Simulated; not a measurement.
**Magnetic state of NdCoAsO from several starts**

Wanted: the moments of NdCoAsO and the energy of each order that was tried.

Method: PBE with U = 6 eV on Nd f; plane-wave spin-polarised DFT, collinear, default PAW files, self-consistent single point.

The experiments to compare with:

“Superconductivity in NdFe1-xCoxAsO (0.05 < x < 0.20) and rare-earth magnetic ordering in NdCoAsO” (2010, arxiv:1001.2713) reports for NdCoAsO, tetragonal ZrCuSiAs-type (1111), by neutron powder diffraction, Rietveld (polycrystalline, solid state synthesis, 1.7 K): moment (ordered Co moment in AF state, in basal plane) 0.26 ± 0.06 μB [large uncertainty; refined together with the much larger Nd moment]; moment (ordered Nd moment in AF state, in basal plane) 1.39 ± 0.04 μB.

In doubt: a part-filled 4f shell, where there is one, can sit in one of many states, so energies may not be the lowest and differences between runs may mislead; warnings of the run leave room for a lower electronic state (step 3), so energies may not be the lowest and differences between runs may mislead.

### Step 1. The structure

The structure is tetragonal, space group P4/nmm (No. 129). The conventional cell has a = 4.066 Å, b = 4.066 Å, c = 8.066 Å, α = 90.00°, β = 90.00°, γ = 90.00°. Nearest to Nd lie 4 O at 2.35 Å. Co has 4 As at 2.31 Å nearest. As has 4 Co at 2.31 Å nearest. Nearest to O lie 4 Nd at 2.35 Å. Farther neighbours and most contacts between anions are not listed.

### Step 2. Run 1 (ferro ++++)

A self-consistent run from these starting moments shows which magnetic state they lead to.

All moments start parallel, the simplest order.

Contents of input.yaml:

```yaml
crystal:
  lattice:
    - [4.065666, 0.0, 0.0]
    - [0.0, 4.065666, 0.0]
    - [0.0, 0.0, 8.066284]
  atoms:
    - { symbol: Nd, position: [0.0, 0.5, 0.854767], spin: 3.0 }
    - { symbol: Nd, position: [0.5, 0.0, 0.145233], spin: 3.0 }
    - { symbol: Co, position: [0.5, 0.5, 0.5], spin: 2.0 }
    - { symbol: Co, position: [0.0, 0.0, 0.5], spin: 2.0 }
    - { symbol: As, position: [0.0, 0.5, 0.364] }
    - { symbol: As, position: [0.5, 0.0, 0.636] }
    - { symbol: O, position: [0.5, 0.5, 0.0] }
    - { symbol: O, position: [0.0, 0.0, 0.0] }
magnetization:
  spin_polarized: true
kpoints:
  mp_grid: { grid: [8, 8, 4] }
hamiltonian:
  xc: pbe
  hubbard: { sites: [{ species: Nd, l: f, u_eff: 6.0 }] }
scf:
  occupations: { method: fermi_dirac, width: 0.1 }
checkpoint:
  write: ground.run
  compress: false
  write_wavefunctions: false
  write_every: 100000
```

Command:

```bash
$ dft run input.yaml --threads 4 --pin off --max-ram 8192MiB --backend cpu --events-out ev --progress --plain --runs-dir out
```

Numbers of over 12 decimals in the logs are rounded to 6 here.

What it wrote:

```text
Warning: where an SCF of this run starts from atoms to list the orders of its open shells and the search before its SCF finds no orbital order (open_shell_order_search_failed says so), Nd (sites 0, 1, from 0) starts with 3.13 μB on its 4f shell, in the place of the 3.00 μB that the deck gives it: an open f shell starts with all that it can hold by Hund's first rule; where the search gives an order, the given moment's sign is kept, and its size can only select the number of f electrons. To start from spheres of the given moment, type scf.initial_density.shell_occupations: []
Nd: projections on atomic orbitals take those of the free atom [Kr 4d10] 4f4 5s2 5p6 5d0 6s2, of charge +0.00 (hamiltonian.pseudopotentials.projection_atoms); the dataset's partial waves leave at most 1.1e-3 of an orbital's norm unspanned inside its sphere
Co: projections on atomic orbitals take those of the free atom [Ne] 3s2 3p6 3d7 4s2, of charge +0.00 (hamiltonian.pseudopotentials.projection_atoms); the dataset's partial waves leave at most 1.4e-6 of an orbital's norm unspanned inside its sphere
As: projections on atomic orbitals take those of the free atom [Ar] 3d10 4s2 4p3, of charge +0.00 (hamiltonian.pseudopotentials.projection_atoms); the dataset's partial waves leave at most 1.7e-6 of an orbital's norm unspanned inside its sphere
O: projections on atomic orbitals take those of the free atom [He] 2s2 2p4, of charge +0.00 (hamiltonian.pseudopotentials.projection_atoms); the dataset's partial waves leave at most 1.9e-8 of an orbital's norm unspanned inside its sphere
Engine: dft, aarch64-unknown-linux-gnu
Pseudopotentials: kind: paw
Pseudopotential: Nd, paw, valence charge 14, recommended cutoff 420 eV (normal), Nd.paw
Pseudopotential: Co, paw, valence charge 17, recommended cutoff 420 eV (normal), Co.paw
Pseudopotential: As, paw, valence charge 15, recommended cutoff 420 eV (normal), As.paw
Pseudopotential: O, paw, valence charge 6, recommended cutoff 420 eV (normal), O.paw
Functional definition: PBE
  parameter kappa = 0.804
  parameter beta = 0.066725
  exchange = pbe_x(kappa = kappa, mu = beta*pi^2/3)
  correlation = pbe_c(beta = beta)
Crystal: 8 atoms, lattice volume = 133.333 Å³
Basis set: ecut = 420 eV, 2619 PW (Γ)
Bands: 75, of which v1, the nominal top of the filled ones, is band 52 counted from 1 (51 counted from 0)
Symmetry: 16 space group operations
Space group: P4/nmm (ITA 129), of the structure as read, at distance tolerance 5.1e-5 Å
Magnetic group: BNS 129.411 (UNI 1071), of the structure as read, at distance tolerance 5.1e-5 Å
k-points: 45 of 256
Non-local potential: Nd, projectors of the file, l = 0: 3, l = 1: 2, l = 2: 2, l = 3: 3
Non-local potential: Co, projectors of the file, l = 0: 3, l = 1: 2, l = 2: 3, l = 3: 1
Non-local potential: As, projectors of the file, l = 0: 2, l = 1: 2, l = 2: 3, l = 3: 1
Non-local potential: O, projectors of the file, l = 0: 2, l = 1: 2, l = 2: 1
PAW form: soft (Blöchl's): semilocal exchange-correlation on the pseudo side does not see the compensation charge
PAW one-centre angular grid: Nd, 590 points (default); XC on 64 Gauss nodes
PAW one-centre angular grid: Co, 590 points (default); XC on 64 Gauss nodes
PAW one-centre angular grid: As, 590 points (default); XC on 64 Gauss nodes
PAW one-centre angular grid: O, 110 points (default); XC on 64 Gauss nodes
Initial density: superposition of atomic densities (chi_scale 0.1, normalization cell, long waves kept (reshape's long-wave potential 0.35 eV rms))
Starting moments: Σ|m| = 4 μB on 2 of 8 sites
Initial wavefunctions: pseudopotential atomic-orbital guess
Functional: x = pbe(κ = 0.804, μ = 0.219515), c = pbe(β = 0.066725)
SCF iter   1: F=—  HF=-35769.501760 eV  |F-HF|=—  |Δ(HF+E_count)|=         —  Δρ=1.13e-1 (↑5.04e-2 ↓1.13e-1)  dr2=2.24e1  dr2_m=5.78e0  M=7.341 μB ∫|m|=7.735 μB  β_m=0.30  ethr=3.10e-3  ⟨swp⟩=5.6  Hψ=23948  notcnv=0  defer=47
preconditioner: auto → Kerker (q_TF=auto, 2.618 Å⁻¹)  [metal: Δε(μ)=0.010 eV  Ē_g=10.544 eV  σ=0.100 eV  W_gap=0.02  n_scr=38 (ndim 8)  ℏωp=25.7 eV  f_vac=0.000  D(μ)=3.59/eV (n_scr^D=28)]
spin=Collinear: Kerker preconditioning applied to the charge; magnetization (m = ρ↑ − ρ↓) channel mixes plain (no charge-response kernel on spin).
SCF iter   2: F=—  HF=-35768.759882 eV  |F-HF|=—  |Δ(HF+E_count)|=   7.42e-1  Δρ=6.29e-2 (↑6.29e-2 ↓3.55e-2)  dr2=3.60e0  dr2_m=2.04e0  M=7.723 μB ∫|m|=8.091 μB  β_m=0.34  ethr=3.10e-3  ⟨swp⟩=2.8  Hψ=12623  notcnv=0  defer=2
SCF iter   3: F=—  HF=-35768.899784 eV  |F-HF|=—  |Δ(HF+E_count)|=   1.40e-1  Δρ=4.90e-2 (↑2.56e-2 ↓4.90e-2)  dr2=4.11e0  dr2_m=1.49e0  M=7.441 μB ∫|m|=7.779 μB  β_m=0.37  ethr=3.10e-3  ⟨swp⟩=2.0  Hψ=10193  notcnv=0
SCF iter   4: F=—  HF=-35768.941669 eV  |F-HF|=—  |Δ(HF+E_count)|=   4.19e-2  Δρ=1.80e-2 (↑1.80e-2 ↓1.27e-2)  dr2=9.23e-1  dr2_m=2.35e-1  M=7.319 μB ∫|m|=7.618 μB  β_m=0.47  ethr=3.10e-3  ⟨swp⟩=2.1  Hψ=8632  notcnv=0  defer=3
SCF iter   5: F=—  HF=-35768.856528 eV  |F-HF|=—  |Δ(HF+E_count)|=   8.51e-2  Δρ=6.17e-3 (↑5.88e-3 ↓6.17e-3)  dr2=3.33e-1  dr2_m=3.19e-2  M=7.133 μB ∫|m|=7.382 μB  β_m=0.73  ethr=8.88e-4  ⟨swp⟩=2.5  Hψ=9881  notcnv=0  defer=1
SCF iter   6: F=—  HF=-35768.854679 eV  |F-HF|=—  |Δ(HF+E_count)|=   1.85e-3  Δρ=3.42e-3 (↑3.42e-3 ↓1.95e-3)  dr2=7.32e-2  dr2_m=1.60e-3  M=7.030 μB ∫|m|=7.230 μB  β_m=0.79  ethr=3.20e-4  ⟨swp⟩=2.9  Hψ=9604  notcnv=0  defer=1
SCF iter   7: F=—  HF=-35768.874766 eV  |F-HF|=—  |Δ(HF+E_count)|=   2.01e-2  Δρ=3.62e-3 (↑3.62e-3 ↓3.58e-3)  dr2=9.47e-2  dr2_m=2.98e-4  M=7.042 μB ∫|m|=7.259 μB  β_m=0.77  ethr=7.04e-5  ⟨swp⟩=1.2  Hψ=7841  notcnv=0
SCF iter   8: F=—  HF=-35768.868433 eV  |F-HF|=—  |Δ(HF+E_count)|=   6.33e-3  Δρ=7.95e-4 (↑6.05e-4 ↓7.95e-4)  dr2=8.92e-3  dr2_m=4.53e-5  M=7.063 μB ∫|m|=7.288 μB  β_m=0.70  ethr=7.04e-5  ⟨swp⟩=1.5  Hψ=7533  notcnv=0
SCF iter   9: F=—  HF=-35768.873923 eV  |F-HF|=—  |Δ(HF+E_count)|=   5.49e-3  Δρ=1.21e-3 (↑8.52e-4 ↓1.21e-3)  dr2=4.41e-3  dr2_m=9.94e-5  M=7.071 μB ∫|m|=7.308 μB  β_m=0.85  ethr=8.58e-6  ⟨swp⟩=2.0  Hψ=10977  notcnv=0
SCF iter  10: F=—  HF=-35768.875363 eV  |F-HF|=—  |Δ(HF+E_count)|=   1.44e-3  Δρ=8.73e-4 (↑6.06e-4 ↓8.73e-4)  dr2=2.37e-3  dr2_m=7.65e-5  M=7.076 μB ∫|m|=7.321 μB  β_m=0.85  ethr=4.24e-6  ⟨swp⟩=1.0  Hψ=6907  notcnv=0
[...]
Symmetry: 8 space group operations
k-points: 63 of 256
Initial density: handed on by an earlier stage of this run
Starting moments: Σ|m| = 4 μB on 2 of 8 sites; this step starts from the density that it was given
[...]
iteration 1: the SCF starts in the orbital order of the open f shells that the search before it chose, by its bands or by converging an SCF in each of two, with that order's moments; no other order was found more than 0.2 meV higher (one found slightly lower counts as degenerate)
preconditioner: auto → Kerker (q_TF=auto, 2.618 Å⁻¹)  [metal: Δε(μ)=0.047 eV  Ē_g=10.654 eV  σ=0.100 eV  W_gap=0.12  n_scr=38 (ndim 8)  ℏωp=25.7 eV  f_vac=0.000  D(μ)=2.65/eV (n_scr^D=16)]
spin=Collinear: Kerker preconditioning applied to the charge; magnetization (m = ρ↑ − ρ↓) channel mixes plain (no charge-response kernel on spin).
[...]
SCF iter  14: F=—  HF=-35768.923566 eV  |F-HF|=—  |Δ(HF+E_count)|=   9.80e-6  Δρ=1.86e-3 (↑1.62e-3 ↓1.86e-3)  dr2=1.24e-4  dr2_m=3.70e-3  M=5.066 μB ∫|m|=7.204 μB  β_m=0.11  ethr=1.63e-5  ⟨swp⟩=1.6  Hψ=10870  notcnv=0  defer=4
SCF iter  15: F=—  HF=-35768.925937 eV  |F-HF|=—  |Δ(HF+E_count)|=   2.37e-3  Δρ=1.28e-3 (↑9.46e-4 ↓1.28e-3)  dr2=1.53e-4  dr2_m=1.50e-3  M=5.026 μB ∫|m|=7.256 μB  β_m=0.33  ethr=1.19e-7  ⟨swp⟩=2.7  Hψ=16348  notcnv=0  defer=4
SCF iter  16: F=—  HF=-35768.927034 eV  |F-HF|=—  |Δ(HF+E_count)|=   1.10e-3  Δρ=2.69e-4 (↑2.69e-4 ↓1.03e-4)  dr2=3.03e-5  dr2_m=3.65e-5  M=4.966 μB ∫|m|=7.338 μB  β_m=0.66  ethr=1.19e-7  ⟨swp⟩=3.0  Hψ=17776  notcnv=0  defer=4
SCF iter  17: F=—  HF=-35768.927071 eV  |F-HF|=—  |Δ(HF+E_count)|=   3.74e-5  Δρ=7.97e-5 (↑7.97e-5 ↓4.44e-5)  dr2=7.15e-6  dr2_m=2.75e-6  M=4.973 μB ∫|m|=7.330 μB  β_m=0.83  ethr=2.91e-8  ⟨swp⟩=2.0  Hψ=13952  notcnv=0  defer=5
SCF iter  18: F=—  HF=-35768.927076 eV  |F-HF|=—  |Δ(HF+E_count)|=         —  Δρ=1.54e-5 (↑1.54e-5 ↓7.22e-6)  dr2=5.16e-7  dr2_m=8.60e-8  M=4.975 μB ∫|m|=7.328 μB  ethr=6.87e-9  ⟨swp⟩=2.1  Hψ=13520  notcnv=0  defer=5
Mixer restart at iter 18: flushing history
SCF iter  19: F=—  HF=-35768.928281 eV  |F-HF|=—  |Δ(HF+E_count)|=         —  Δρ=2.13e-5 (↑1.54e-5 ↓2.13e-5)  dr2=1.55e-6  dr2_m=1.25e-8  M=7.080 μB ∫|m|=7.305 μB  β_m=0.83  ethr=6.35e-9  ⟨swp⟩=3.4  Hψ=16459  notcnv=0  defer=1
SCF iter  20: F=—  HF=-35768.928283 eV  |F-HF|=—  |Δ(HF+E_count)|=   1.35e-6  Δρ=6.98e-5 (↑5.91e-5 ↓6.98e-5)  dr2=1.61e-5  dr2_m=4.42e-8  M=7.079 μB ∫|m|=7.305 μB  β_m=0.52  ethr=1.49e-9  ⟨swp⟩=2.0  Hψ=17723  notcnv=0  recentre
SCF iter  21: F=—  HF=-35768.928281 eV  |F-HF|=—  |Δ(HF+E_count)|=   1.47e-6  Δρ=2.91e-6 (↑2.54e-6 ↓2.91e-6)  dr2=5.82e-8  dr2_m=1.60e-9  M=7.079 μB ∫|m|=7.305 μB  β_m=0.76  ethr=1.49e-9  ⟨swp⟩=2.0  Hψ=16181  notcnv=0
SCF iter  22: F=-35768.928281 eV  HF=-35768.928281 eV  |F-HF|=2.47e-9  |Δ(HF+E_count)|=   3.81e-8  Δρ=1.26e-6 (↑1.26e-6 ↓1.01e-6)  dr2=7.27e-9  dr2_m=2.57e-10  M=7.080 μB ∫|m|=7.305 μB  ethr=5.60e-11  ⟨swp⟩=2.8  Hψ=28370  notcnv=0
SCF 1 converged in 22 iterations: F = -35768.928281 eV  dr2 = 7.27e-9
  greatest PAW one-centre occupation: 1.001 electrons in one spin orbital (limit 2), on the Co atom at site 3 (counted from 0), in its partial waves of l = 1
the search or the solves at the SCF's close seem to have found levels that the self-consistency loop had missed (the run counts 1). By its estimate they hold under 1e-12 electrons; where the run keeps them, the occupations were computed again with them
SCF converged after 34 iterations (12 of them in the search for the orbital order of the open f shells)
Magnetization: 7.0795 μB (55.5398 up, 48.4602 down)
Absolute magnetization: 7.3056 μB (∫|ρ↑−ρ↓|, with the PAW one-centre terms)
Spin contamination: 0.0501 ħ² per cell (⟨S²⟩ above its minimum at these occupations)
Per-site moments (μB) at R_I (Å): [(2.878560, 0.967820), (2.878560, 0.967820), (0.530416, 0.952853), (0.530416, 0.952853), (-0.0060538, 0.952853), (-0.0060538, 0.952853), (-0.028268, 0.967820), (-0.028268, 0.967820)]
Free energy (F): -35768.928281 eV
Harris-Foulkes:  -35768.928281 eV  (|F-HF|=2.47e-9)
Internal energy: -35768.833580 eV  (E = F + TS)
E sigma→0 (E₀):  -35768.880931 eV
Entropy (-TS):   -0.094701 eV (-11.838 meV/atom)
Fermi energy:    13.759871 eV
--- Per-component energies (eV) ---
  E_band       = -996.230907
  E_kinetic    = 2201.237287
  E_local      = -14626.390886  (includes V_loc(G=0)·N_el)
  E_nonlocal   = -249.635021
  E_hartree    = 6795.619526
  E_xc         = -1082.668598
  E_vxc        = -1254.489658  (∫ρ·V_xc dr)
  E_hubbard    = 1.007223  (on-site DFT+U / exact-exchange correction)
  E_vhub       = -16.760577  (the Hubbard potential's part of the band-sum identity)
  E_paw        = -18621.130669  (= ΣΔE_a)
  E_vpaw       = -641.437237  (= ΣTr[D̂ρ^β])
  E_aug_tail   = 0.005098  (compensation charges beyond the density's cutoff)
  E_ewald      = -10186.877539
  E_smearing   = -0.094701  (= −TS)
  E_closure    = -0.000000  (closes the sum)
  Σ components = -35768.928281   (vs F -35768.928281, Δ=0.00e0)
--- Band table (eV; the first three rows and the last of 126) ---
  k-point 0 ↑: bands = [... 48 lower, 11.0235, 12.1837, 12.4758, 12.7386, 12.8715, 12.8896, 13.0100, 15.1352, ... 19 higher]
  k-point 1 ↑: bands = [... 48 lower, 11.0433, 12.2427, 12.4755, 12.7386, 12.8719, 12.8959, 13.0743, 15.0028, ... 19 higher]
  k-point 2 ↑: bands = [... 48 lower, 11.0613, 12.3043, 12.4749, 12.7386, 12.8725, 12.9026, 13.1489, 14.8744, ... 19 higher]
  k-point 62 ↓: bands = [... 48 lower, 12.8843, 12.8857, 13.9833, 13.9839, 16.7733, 16.8237, 16.8277, 16.8307, ... 19 higher]
Occupation matrices written to <dir>
```

The job ended after 95 s (4 threads of Arm Neoverse V2, shared host; peak memory 1.7 GiB).

Reading the cycles: dr2 is the Hartree energy of the density residual (eV), the measure of convergence; HF is the Harris–Foulkes estimate of the energy, which meets the free energy F at convergence.

Site moment by atom:

```csv
atom,site moment (μB)
Nd1,2.88
Nd2,2.88
Co3,0.53
Co4,0.53
As5,-0.01
As6,-0.01
O7,-0.03
O8,-0.03
```

The run ends ferromagnetic, with moments up to 2.88 μB.

### Step 3. Start 2: antiferro +−+−

Now an order with opposed moments, at the same cutoff and smearing.

The shells start from the occupation matrices of the lowest run so far, in the hope that the orders share one orbital state.

Contents of input.yaml:

```yaml
crystal:
  lattice:
    - [4.065666, 0.0, 0.0]
    - [0.0, 4.065666, 0.0]
    - [0.0, 0.0, 8.066284]
  atoms:
    - { symbol: Nd, position: [0.0, 0.5, 0.854767], spin: 3.0 }
    - { symbol: Nd, position: [0.5, 0.0, 0.145233], spin: -3.0 }
    - { symbol: Co, position: [0.5, 0.5, 0.5], spin: 2.0 }
    - { symbol: Co, position: [0.0, 0.0, 0.5], spin: -2.0 }
    - { symbol: As, position: [0.0, 0.5, 0.364] }
    - { symbol: As, position: [0.5, 0.0, 0.636] }
    - { symbol: O, position: [0.5, 0.5, 0.0] }
    - { symbol: O, position: [0.0, 0.0, 0.0] }
magnetization:
  spin_polarized: true
kpoints:
  mp_grid: { grid: [8, 8, 4] }
hamiltonian:
  xc: pbe
  hubbard:
    occupation_matrices:
      a0_more:
        matrix:
          - [0.2891, 0.0, 0.0, 0.0, 0.4403, 0.0, 0.0]
          - [0.0, 0.5593, 0.4258, 0.0, 0.0, -0.2077, -0.1174]
          - [0.0, 0.4258, 0.5593, 0.0, 0.0, 0.1174, 0.2077]
          - [0.0, 0.0, 0.0, 0.0287, 0.0, 0.0, 0.0]
          - [0.4403, 0.0, 0.0, 0.0, 0.7173, 0.0, 0.0]
          - [0.0, -0.2077, 0.1174, 0.0, 0.0, 0.4471, 0.423]
          - [0.0, -0.1174, 0.2077, 0.0, 0.0, 0.423, 0.4471]
      a0_less:
        matrix:
          - [0.0098, 0.0, 0.0, 0.0, -0.0005, 0.0, 0.0]
          - [0.0, 0.0082, -0.0004, 0.0, 0.0, -0.0011, 0.0002]
          - [0.0, -0.0004, 0.0082, 0.0, 0.0, -0.0002, 0.0011]
          - [0.0, 0.0, 0.0, 0.0215, 0.0, 0.0, 0.0]
          - [-0.0005, 0.0, 0.0, 0.0, 0.0098, 0.0, 0.0]
          - [0.0, -0.0011, -0.0002, 0.0, 0.0, 0.0118, -0.0006]
          - [0.0, 0.0002, 0.0011, 0.0, 0.0, -0.0006, 0.0118]
      a1_more:
        matrix:
          - [0.2891, 0.0, 0.0, 0.0, 0.4403, 0.0, 0.0]
          - [0.0, 0.5593, 0.4258, 0.0, 0.0, -0.2077, -0.1174]
          - [0.0, 0.4258, 0.5593, 0.0, 0.0, 0.1174, 0.2077]
          - [0.0, 0.0, 0.0, 0.0287, 0.0, 0.0, 0.0]
          - [0.4403, 0.0, 0.0, 0.0, 0.7173, 0.0, 0.0]
          - [0.0, -0.2077, 0.1174, 0.0, 0.0, 0.4471, 0.423]
          - [0.0, -0.1174, 0.2077, 0.0, 0.0, 0.423, 0.4471]
      a1_less:
        matrix:
          - [0.0098, 0.0, 0.0, 0.0, -0.0005, 0.0, 0.0]
          - [0.0, 0.0082, -0.0004, 0.0, 0.0, -0.0011, 0.0002]
          - [0.0, -0.0004, 0.0082, 0.0, 0.0, -0.0002, 0.0011]
          - [0.0, 0.0, 0.0, 0.0215, 0.0, 0.0, 0.0]
          - [-0.0005, 0.0, 0.0, 0.0, 0.0098, 0.0, 0.0]
          - [0.0, -0.0011, -0.0002, 0.0, 0.0, 0.0118, -0.0006]
          - [0.0, 0.0002, 0.0011, 0.0, 0.0, -0.0006, 0.0118]
    sites:
      - { site: 0, l: f, u_eff: 6.0, starting_ns: [{ spin: up, occupation_matrix: a0_more }, { spin: down, occupation_matrix: a0_less }] }
      - { site: 1, l: f, u_eff: 6.0, starting_ns: [{ spin: up, occupation_matrix: a1_less }, { spin: down, occupation_matrix: a1_more }] }
scf:
  occupations: { method: fermi_dirac, width: 0.1 }
  lower_state_search: "off"
checkpoint:
  write: ground.run
  compress: false
  write_wavefunctions: false
  write_every: 100000
```

What it wrote:

```text
Warning: crystal.symmetry: narrowed to the stabiliser of the occupation matrices — unitary ops 4 → 2, anti-unitary 4 → 2; lowered by the specified shells (site 0, l: f), (site 1, l: f); largest admitted image defect 6.7e-16, smallest excluded 8.8e-1 — at a splitting's scale: the group the occupation matrices' own texture admits
[...]
Crystal: 8 atoms, lattice volume = 133.333 Å³
Basis set: ecut = 420 eV, 2619 PW (Γ)
Bands: 69, of which v1, the nominal top of the filled ones, is band 52 counted from 1 (51 counted from 0)
Symmetry: 2 space group operations
k-points: 102 of 256 (time reversal used)
[...]
Starting moments: Σ|m| = 10 μB on 4 of 8 sites
[...]
SCF iter   1: F=—  HF=-35767.911874 eV  |F-HF|=—  |Δ(HF+E_count)|=         —  Δρ=9.36e-2 (↑9.36e-2 ↓9.36e-2)  dr2=2.48e1  dr2_m=6.60e0  M=0.000 μB ∫|m|=7.809 μB  β_m=0.30  ethr=3.10e-3  ⟨swp⟩=6.0  Hψ=51711  notcnv=0  defer=84
[...]
SCF iter  10: F=—  HF=-35768.833451 eV  |F-HF|=—  |Δ(HF+E_count)|=   1.53e-2  Δρ=1.10e-2 (↑1.10e-2 ↓1.10e-2)  dr2=5.06e-3  dr2_m=1.46e-1  M=0.009 μB ∫|m|=7.156 μB  β_m=0.30  ethr=2.38e-5  ⟨swp⟩=2.3  Hψ=21426  notcnv=0  defer=676
[...]
spin-set hold released at iteration 10 (site moments contracting): the magnetisation degrees of freedom join the quasi-Newton model from the next iteration; the mixer history was flushed
SCF iter  11: F=—  HF=-35768.844603 eV  |F-HF|=—  |Δ(HF+E_count)|=   1.12e-2  Δρ=9.75e-3 (↑9.67e-3 ↓9.75e-3)  dr2=1.76e-3  dr2_m=1.15e-1  M=0.009 μB ∫|m|=7.088 μB  β_m=0.35  ethr=4.87e-6  ⟨swp⟩=2.0  Hψ=16230  notcnv=0  defer=679
[...]
SCF iter  28: F=-35768.893540 eV  HF=-35768.893540 eV  |F-HF|=3.38e-8  |Δ(HF+E_count)|=   1.51e-7  Δρ=5.60e-6 (↑4.06e-6 ↓5.60e-6)  dr2=9.75e-8  dr2_m=3.01e-9  M=-0.000 μB ∫|m|=6.157 μB  ethr=9.62e-11  ⟨swp⟩=1.5  Hψ=33124  notcnv=0
The SCF converged. Along the directions that its mixing steps explored, a Ritz value of the dielectric operator 1 − χ₀K read negative at each of the last 4 readings (its real part and the size of its imaginary part sum to between -0.36 and -0.35).
SCF 1 converged in 28 iterations: F = -35768.893540 eV  dr2 = 9.75e-8
[...]
No search for a lower state was made along the close's negative reading: the deck asks for none (scf.lower_state_search: off) (following: asked_to_warn; scf.lower_state_search in the input reference).
SCF converged after 28 iterations
Magnetization: -0.0001 μB (51.9999 up, 52.0001 down)
Absolute magnetization: 6.1648 μB (∫|ρ↑−ρ↓|, with the PAW one-centre terms)
[...]
Per-site moments (μB) at R_I (Å): [(2.877926, 0.967820), (-2.877926, 0.967820), (1.888730562838146e-5, 0.952853), (-0.000117688, 0.952853), (0.004213, 0.952853), (-0.00421355, 0.952853), (-9.826078914835574e-7, 0.967820), (1.1166830550302464e-6, 0.967820)]
Free energy (F): -35768.893540 eV
[...]
Internal energy: -35768.746347 eV  (E = F + TS)
E sigma→0 (E₀):  -35768.819943 eV
Entropy (-TS):   -0.147194 eV (-18.399 meV/atom)
Fermi energy:    13.749355 eV
[...]
--- Specified on-site occupations, and those of the state reported ---
  electrons in the specified blocks: 6.2580 specified, 6.2582 found
  site 1 (l=f) ↓: largest change of an orbital's occupation 0.0006; electrons 3.0479 specified, 3.0476 found; spectral distance 0.0002
  site 0 (l=f) ↑: largest change of an orbital's occupation 0.0006; electrons 3.0479 specified, 3.0476 found; spectral distance 0.0002
[...]
Occupation matrices written to <dir>
```

Run time: 2 min. Hardware: 4 threads; peak memory 1.8 GiB.

Site moment by atom:

```csv
atom,site moment (μB)
Nd1,2.88
Nd2,-2.88
Co3,0.00
Co4,0.00
As5,0.00
As6,0.00
O7,0.00
O8,0.00
```

The run ends antiferromagnetic, with moments up to 2.88 μB; some typed moments fell under 0.15 μB, 4.34 meV an atom above the first run in free energy.

[end of part 1 of 3]

[Logs and program files are shortened in this print: banners, set-up blocks, solver, clock and traceback lines can be left out without a mark of their own.]

[Logs are printed without paths, hosts, clocks, repeated set-up lines and the standing remarks that a program may print on its own settings, such as how far it seeks lower states.]

[Hosts, paths, dates, database ids (printed as entryN), source tags and the programs' standing remarks are cut or masked in the printed files.]

[Where a cell is said to come from a database of computed structures, the database is the Materials Project.]
